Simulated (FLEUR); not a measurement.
# Collinear magnetic orders of HoAu with FLEUR, part 2 of 3

A self-consistent run ends on one state, which hangs on the start. Several orders of HoAu are started in FLEUR and their energies compared.

FLEUR MaX-R8.1; PBE with U = 6.7 eV, J = 0.7 eV on Ho f; all-electron FLAPW, Dirac cores, scalar-relativistic bands.

So far, largest spin moment in the muffin-tin sphere (μB): step 2 (start 1: ferro +) 4.05.

**3. Run 2 (antiferro q=(0,1/2,1/2) +-)**

Reversing part of the moments tests the sign of the couplings between them.

The cell is doubled to 4 atoms to hold this order. The mesh is halved along the doubled vector, so that both cells sample the same points. The k list default-1 (kpts.xml, not shown) is a Γ-centred 6×3×6 mesh.

Input file inp.xml:

```
<?xml version="1.0" encoding="UTF-8" standalone="no"?>
<fleurInput fleurInputVersion="0.39">
   <comment>
      HoAu
   </comment>
   <calculationSetup>
      <cutoffs Kmax="3.6" Gmax="10.8" GmaxXC="10.8" numbands="0"/>
      <scfLoop itmax="130" minDistance="0.0001" maxIterBroyd="15" imix="Anderson" alpha="0.05" precondParam="0.0" spinf="2.0" sdNocoIR="T"/>
      <coreElectrons ctail="T" frcor="F" kcrel="0" coretail_lmax="0"/>
      <xcFunctional name="pbe" relativisticCorrections="F"/>
      <magnetism jspins="2"/>
      <soc l_soc="F" theta="0.0" phi="0.0" spav="F"/>
      <expertModes spex="0" secvar="F"/>
      <geometryOptimization l_f="F" forcealpha="1.0" forcemix="BFGS" epsdisp="0.00001" epsforce="0.00001"/>
      <ldaU l_linMix="F" mixParam="0.05" spinf="1.0"/>
   </calculationSetup>
   <cell>
      <bzIntegration valenceElectrons="76.0" mode="hist" fermiSmearingEnergy="0.00293995">
         <kPointListSelection listName="default-1"/>
         <xi:include xmlns:xi="http://www.w3.org/2001/XInclude" href="kpts.xml"> </xi:include>
      </bzIntegration>
      <xi:include xmlns:xi="http://www.w3.org/2001/XInclude" href="sym.xml"> </xi:include>
      <bulkLattice scale="1.0">
         <bravaisMatrix>
            <row-1>    6.6915202072085993     0.0000000000000000     0.0000000000000000</row-1>
            <row-2>    0.0000000000000000    13.3830404144171986     0.0000000000000000</row-2>
            <row-3>    0.0000000000000000     6.6915202072085993     6.6915202072085993</row-3>
         </bravaisMatrix>
      </bulkLattice>
   </cell>
   <atomSpecies>
      <species name="Holmium (H4.001" element="Ho" atomicNumber="67">
         <mtSphere radius="2.8" gridPoints="925" logIncrement="0.014"/>
         <atomicCutoffs lmax="10" lnonsphr="8"/>
         <electronConfig flipSpins="F">
            <coreConfig>(1s1/2) (2s1/2) (2p1/2) (2p3/2) (3s1/2) (3p1/2) (3p3/2) (4s1/2) (3d3/2) (3d5/2) (4p1/2) (4p3/2) (4d3/2) (4d5/2)</coreConfig>
            <valenceConfig>(5s1/2) (5p1/2) (5p3/2) (6s1/2) (4f5/2) (4f7/2)</valenceConfig>
            <stateOccupation state="(4f5/2)" spinUp="3.0" spinDown="1.7142857142857"/>
            <stateOccupation state="(4f7/2)" spinUp="4.0" spinDown="2.2857142857143"/>
         </electronConfig>
         <energyParameters s="6" p="6" d="5" f="4"/>
         <ldaU l="3" U="6.7" J="0.7" l_amf="F"/>
         <lo type="SCLO" l="0" n="5" eDeriv="0"/>
         <lo type="SCLO" l="1" n="5" eDeriv="0"/>
      </species>
      <species name="Holmium (H-4.001" element="Ho" atomicNumber="67">
         <mtSphere radius="2.8" gridPoints="925" logIncrement="0.014"/>
         <atomicCutoffs lmax="10" lnonsphr="8"/>
         <electronConfig flipSpins="F">
            <coreConfig>(1s1/2) (2s1/2) (2p1/2) (2p3/2) (3s1/2) (3p1/2) (3p3/2) (4s1/2) (3d3/2) (3d5/2) (4p1/2) (4p3/2) (4d3/2) (4d5/2)</coreConfig>
            <valenceConfig>(5s1/2) (5p1/2) (5p3/2) (6s1/2) (4f5/2) (4f7/2)</valenceConfig>
            <stateOccupation state="(4f5/2)" spinUp="1.7142857142857" spinDown="3.0"/>
            <stateOccupation state="(4f7/2)" spinUp="2.2857142857143" spinDown="4.0"/>
         </electronConfig>
         <energyParameters s="6" p="6" d="5" f="4"/>
         <ldaU l="3" U="6.7" J="0.7" l_amf="F"/>
         <lo type="SCLO" l="0" n="5" eDeriv="0"/>
         <lo type="SCLO" l="1" n="5" eDeriv="0"/>
      </species>
      <species name="Gold (Au)" element="Au" atomicNumber="79">
         <mtSphere radius="2.8" gridPoints="925" logIncrement="0.015"/>
         <atomicCutoffs lmax="10" lnonsphr="8"/>
         <electronConfig flipSpins="F">
            <coreConfig>(1s1/2) (2s1/2) (2p1/2) (2p3/2) (3s1/2) (3p1/2) (3p3/2) (4s1/2) (3d3/2) (3d5/2) (4p1/2) (4p3/2) (5s1/2) (4d3/2) (4d5/2) (4f5/2) (4f7/2)</coreConfig>
            <valenceConfig>(5p1/2) (5p3/2) (6s1/2) (5d3/2) (5d5/2)</valenceConfig>
            <stateOccupation state="(6s1/2)" spinUp="0.500000" spinDown="0.500000"/>
         </electronConfig>
         <energyParameters s="6" p="6" d="5" f="5"/>
         <lo type="SCLO" l="1" n="5" eDeriv="0"/>
      </species>
   </atomSpecies>
   <atomGroups>
      <atomGroup species="Holmium (H4.001">
         <relPos label="                   1">1.000/2.000 .0000000000 1.000/2.000</relPos>
         <force calculate="T" relaxXYZ="TTT"/>
      </atomGroup>
      <atomGroup species="Holmium (H-4.001">
         <relPos label="                   2">1.000/2.000 1.000/2.000 1.000/2.000</relPos>
         <force calculate="T" relaxXYZ="TTT"/>
      </atomGroup>
      <atomGroup species="Gold (Au)">
         <relPos label="                   3">.0000000000 .0000000000 .0000000000</relPos>
         <relPos label="                   4">.0000000000 1.000/2.000 .0000000000</relPos>
         <force calculate="T" relaxXYZ="TTT"/>
      </atomGroup>
   </atomGroups>
   <output dos="F" band="F" slice="F">
      <bandDOS minEnergy="-.5*Htr" maxEnergy="0.5*Htr" sigma="0.015" storeEVData="T"/>
      <plotting iplot="0" polar="F">
         <plot TwoD="T" vec1="  1.0  0.0  0.0" vec2="  0.0  1.0  0.0" vec3="  0.0  0.0  1.0" zero="  0.0  0.0  0.0" file="plot"/>
      </plotting>
      <moessbauerParams electricFieldGradient="F" isomerShift="F" coreHyperfine="F" valenceHyperfine="F"/>
   </output>
</fleurInput>
```

Input file crystal.txt:

```
HoAu
&input film=F cartesian=F /
3.54100000000  0.00000000000  0.00000000000
0.00000000000  7.08200000000  0.00000000000
0.00000000000  3.54100000000  3.54100000000
1.8897261246
1.0 1.0 1.0

4
67 0.50000000000  0.00000000000  0.50000000000 : 4.001
67 0.50000000000  0.50000000000  0.50000000000 : -4.001
79 0.00000000000  0.00000000000  0.00000000000
79 0.00000000000  0.50000000000  0.00000000000

&kpt div1=6 div2=3 div3=6 gamma=T /
```

Run with:

```sh
OMP_NUM_THREADS=1 inpgen -f crystal.txt > inpgen.log  # inp.xml is then edited as shown
OMP_NUM_THREADS=1 mpirun -n 4 fleur_MPI > fleur.log
```

The log of the run:

```text
[banner, memory and clock lines left out]
Welcome to FLEUR        (www.flapw.de)
      MaX-Release 8.1          (www.max-centre.eu)

 ========== k-point set info ==========
 Selected k-point list: default-1
 k-point list type: mesh
 6 x 3 x 6
 Number of k points: 32

 ------------Calculation Setup---------------------------
 Number of PE/node        :            4
 Number of OMP-threads    :            1
 k-points in parallel     :            4
 pe's per k-point         :            1
 No of k-point loops      :            8
 Eigenvalue solver        :       lapack
 Number of basis functions:          512
 Approximate size of matrices (H+S) per k-point:         0.004 GB
 Iteration:     1   Distance:      53.05728643 me/bohr^3
 Iteration:     2   Distance:      49.02926605 me/bohr^3
 Iteration:     3   Distance:      38.72582482 me/bohr^3
 Iteration:     4   Distance:      79.16397900 me/bohr^3
 Iteration:     5   Distance:      69.10286167 me/bohr^3
 Iteration:     6   Distance:       6.90459857 me/bohr^3
 Iteration:     7   Distance:       6.68368088 me/bohr^3
 Iteration:     8   Distance:       4.10111885 me/bohr^3
 Iteration:     9   Distance:       3.12043083 me/bohr^3
 Iteration:    10   Distance:       1.01999978 me/bohr^3
 Iteration:    11   Distance:       0.95971237 me/bohr^3
 Iteration:    12   Distance:       0.28102630 me/bohr^3
 Iteration:    13   Distance:       0.08883347 me/bohr^3
 Iteration:    14   Distance:       0.06253601 me/bohr^3
 Iteration:    15   Distance:       0.01787432 me/bohr^3
 Iteration:    16   Distance:       0.01494723 me/bohr^3
 Iteration:    17   Distance:       0.00700532 me/bohr^3
 Iteration:    18   Distance:       0.00346777 me/bohr^3
 Iteration:    19   Distance:       0.00202568 me/bohr^3
 Iteration:    20   Distance:       0.00189279 me/bohr^3
 Iteration:    21   Distance:       0.00084788 me/bohr^3
 Iteration:    22   Distance:       0.00050262 me/bohr^3
 Iteration:    23   Distance:       0.00018675 me/bohr^3
 Iteration:    24   Distance:       0.00009962 me/bohr^3

 ********************************************************************
 Run finished successfully
 Stop message:
   all done
 ********************************************************************

--- out.xml (last complete iteration) ---
<iteration numberForCurrentRun="   24" overallNumber="   24">
         [... left out ...]
         <bandgap value="0.0561931945" units="eV"/>
         <sumValenceSingleParticleEnergies value="-24.3560709272" units="Htr"/>
         <FermiEnergy value="0.3848678816" units="Htr"/>
         <valenceDensity>
            <mtCharges spin="1">
               <mtCharge atomType="1" total="11.6145573" s="1.1385492" p="3.0365226" d="0.4426393" f="6.9913450"/>
               <mtCharge atomType="2" total="7.5312073" s="1.1282678" p="3.0209300" d="0.3584437" f="3.0181343"/>
               <mtCharge atomType="3" total="8.2146852" s="0.4703332" p="3.2586118" d="4.4755114" f="0.0072070"/>
            </mtCharges>
            <mtCharges spin="2">
               <mtCharge atomType="1" total="7.5312084" s="1.1282679" p="3.0209301" d="0.3584445" f="3.0181345"/>
               <mtCharge atomType="2" total="11.6145560" s="1.1385492" p="3.0365226" d="0.4426381" f="6.9913449"/>
               <mtCharge atomType="3" total="8.2146852" s="0.4703332" p="3.2586119" d="4.4755113" f="0.0072070"/>
            </mtCharges>
            <spinDependentCharge spin="1" total="38.0000000" interstitial="2.4248650" mtSpheres="35.5751350"/>
            <spinDependentCharge spin="2" total="38.0000000" interstitial="2.4248652" mtSpheres="35.5751349"/>
            <totalCharge value="76.0000000000"/>
         </valenceDensity>
         [... left out ...]
         <magneticMomentsInMTSpheres units="muBohr">
            <globalMagMoment atomType="1" vec="0.00000   0.00000   4.08335"/>
            <localMagMoment atomType="1" vec="0.00000   0.00000   4.08335"/>
            <globalMagMoment atomType="2" vec="0.00000   0.00000  -4.08335"/>
            <localMagMoment atomType="2" vec="0.00000   0.00000  -4.08335"/>
            <globalMagMoment atomType="3" vec="0.00000   0.00000   0.00000"/>
            <localMagMoment atomType="3" vec="0.00000   0.00000   0.00000"/>
         </magneticMomentsInMTSpheres>
         [... left out ...]
         <totalEnergy value="   -63353.0725485887" units="Htr">
            <sumOfEigenvalues value="   -38926.5180304767">
               <coreElectrons value="-38902.1619595495"/>
               <valenceElectrons value="-24.3560709272"/>
            </sumOfEigenvalues>
            <densityCoulombPotentialIntegral value="-108827.1249121681"/>
            <densityEffectivePotentialIntegral value="-110494.6622154808"/>
            <chargeDenXCDenIntegral value="-1274.6892929885"/>
            <FockExchangeEnergyValence value="0.0000000000"/>
            <FockExchangeEnergyCore value="0.0000000000"/>
         [... left out ...]
            <dftUCorrection value="-2.2610041565"/>
            <tkbTimesEntropy value="0.0011827261"/>
            <freeEnergy value="-63353.0737313148"/>
            <extrapolationTo0K value="-63353.0731399517"/>
         </totalEnergy>
         [... left out ...]
         <ldaUDensityMatrixConvergence>
            <distance spin="1" distance="0.000003"/>
            <distance spin="2" distance="0.000003"/>
         </ldaUDensityMatrixConvergence>
         <densityConvergence units="me/bohr^3">
            <chargeDensity spin="1" distance="0.0000567275"/>
            <chargeDensity spin="2" distance="0.0000553596"/>
            <overallChargeDensity distance="0.0000996247"/>
            <spinDensity distance="0.0000513839"/>
         </densityConvergence>
      </iteration>
```

Wall time 39 s (4 MPI ranks of AMD EPYC 9R45 (Zen 5), shared host); peak memory 0.43 GiB; 2.6 min of CPU time.

Spin moment in the muffin-tin sphere by atom:

```tsv
atom	spin moment in the muffin-tin sphere (μB)
Ho1	4.08
Ho2	-4.08
Au3	0.00
Au4	0.00
```

This step gave:

```
free energy                                                       : -1723924.9592 eV
program's band gap on this mesh (in a metal only a level spacing) : 0.05619 eV
magnetization                                                     : 0 μB
final state                                                       : antiferromagnetic
```

It lies 3.78 meV a seeded atom under the first start, and its largest moment is 4.08 μB against 4.05 μB.

**4. Order 3, typed as antiferro q=(0,0,1/2) +-**

An opposed order shows whether neighbours prefer unlike signs.

The cell is doubled to 4 atoms to hold this order. The mesh is halved along the doubled vector, so that both cells sample the same points. The k list default-1 (kpts.xml, not shown) is a Γ-centred 6×6×3 mesh.

Changes to inp.xml since step 3:

```diff
@@ -25,4 +25,4 @@
             <row-1>    6.6915202072085993     0.0000000000000000     0.0000000000000000</row-1>
-            <row-2>    0.0000000000000000    13.3830404144171986     0.0000000000000000</row-2>
-            <row-3>    0.0000000000000000     6.6915202072085993     6.6915202072085993</row-3>
+            <row-2>    0.0000000000000000     6.6915202072085993     0.0000000000000000</row-2>
+            <row-3>    0.0000000000000000     0.0000000000000000    13.3830404144171986</row-3>
          </bravaisMatrix>
@@ -73,3 +73,3 @@
       <atomGroup species="Holmium (H4.001">
-         <relPos label="                   1">1.000/2.000 .0000000000 1.000/2.000</relPos>
+         <relPos label="                   1">1.000/2.000 1.000/2.000 .0000000000</relPos>
          <force calculate="T" relaxXYZ="TTT"/>
@@ -81,4 +81,4 @@
       <atomGroup species="Gold (Au)">
-         <relPos label="                   3">.0000000000 .0000000000 .0000000000</relPos>
-         <relPos label="                   4">.0000000000 1.000/2.000 .0000000000</relPos>
+         <relPos label="                   3">.0000000000 .0000000000 -1.000/4.000</relPos>
+         <relPos label="                   4">.0000000000 .0000000000 1.000/4.000</relPos>
          <force calculate="T" relaxXYZ="TTT"/>
```

Input file crystal.txt:

```
HoAu
&input film=F cartesian=F /
3.54100000000  0.00000000000  0.00000000000
0.00000000000  3.54100000000  0.00000000000
0.00000000000  0.00000000000  7.08200000000
1.8897261246
1.0 1.0 1.0

4
67 0.50000000000  0.50000000000  0.25000000000 : 4.001
67 0.50000000000  0.50000000000  0.75000000000 : -4.001
79 0.00000000000  0.00000000000  0.00000000000
79 0.00000000000  0.00000000000  0.50000000000

&kpt div1=6 div2=6 div3=3 gamma=T /
```

The log of the run:

```text
[banner, memory and clock lines left out]
Welcome to FLEUR        (www.flapw.de)
      MaX-Release 8.1          (www.max-centre.eu)

 ========== k-point set info ==========
 Selected k-point list: default-1
 k-point list type: mesh
 6 x 6 x 3
 Number of k points: 20

 [... set-up left out ...]
 Iteration:     1   Distance:      53.05453117 me/bohr^3
 Iteration:     2   Distance:      49.02581996 me/bohr^3
 Iteration:     3   Distance:      38.73238956 me/bohr^3
 Iteration:     4   Distance:      78.93596813 me/bohr^3
 Iteration:     5   Distance:      68.86556482 me/bohr^3
[...]
[... left out ...]
            <freeEnergy value="-63353.0735259612"/>
            <extrapolationTo0K value="-63353.0729385966"/>
         </totalEnergy>
         [... left out ...]
         <ldaUDensityMatrixConvergence>
            <distance spin="1" distance="0.000001"/>
            <distance spin="2" distance="0.000001"/>
         </ldaUDensityMatrixConvergence>
         <densityConvergence units="me/bohr^3">
            <chargeDensity spin="1" distance="0.0000187730"/>
            <chargeDensity spin="2" distance="0.0000187013"/>
            <overallChargeDensity distance="0.0000241533"/>
            <spinDensity distance="0.0000286522"/>
         </densityConvergence>
      </iteration>
```

Elapsed: 23 s, on 4 MPI ranks; peak memory 0.38 GiB; 91 s of CPU time.

Spin moment in the muffin-tin sphere by atom:

```tsv
atom	spin moment in the muffin-tin sphere (μB)
Ho1	4.06
Ho2	-4.06
Au3	0.00
Au4	0.00
```

Numbers from this step:

| Item | Value |
| --- | --- |
| free energy | -1723924.9536 eV |
| program's band gap on this mesh (in a metal only a level spacing) | 0.1972 eV |
| magnetization | 0 μB |
| final state | antiferromagnetic |

It lies 0.990 meV a seeded atom under the first start, and its largest moment is 4.06 μB against 4.05 μB.

**5. Ranking**

Free energies are divided by the number of seeded atoms, so that cells of unlike size compare. Wavevectors q in the names are fractions of the primitive cell's reciprocal vectors.

Orders:

```tsv
start	final state	typed order kept	energy over the lowest (meV a seeded atom)	largest sphere moment (μB)	net moment (μB a primitive cell)	mesh matched	CPU time (s)
ferro +	ferromagnetic	yes	3.784	4.047	4.066	yes	40.42
antiferro q=(0,1/2,1/2) +-	antiferromagnetic	yes	0	4.083	0	yes	156
antiferro q=(0,0,1/2) +-	antiferromagnetic	yes	2.794	4.058	0	yes	91.32
```

(Part 2 of 3 ends here.)

[Logs and program files are shortened in this print: banners, set-up blocks, solver, clock and traceback lines can be left out without a mark of their own.]

[Logs are printed without paths, hosts, clocks, repeated set-up lines and the standing remarks that a program may print on its own settings, such as how far it seeks lower states.]

[Hosts, paths, dates, database ids (printed as entryN), source tags and the programs' standing remarks are cut or masked in the printed files.]

[Where a cell is said to come from a database of computed structures, the database is the Materials Project.]
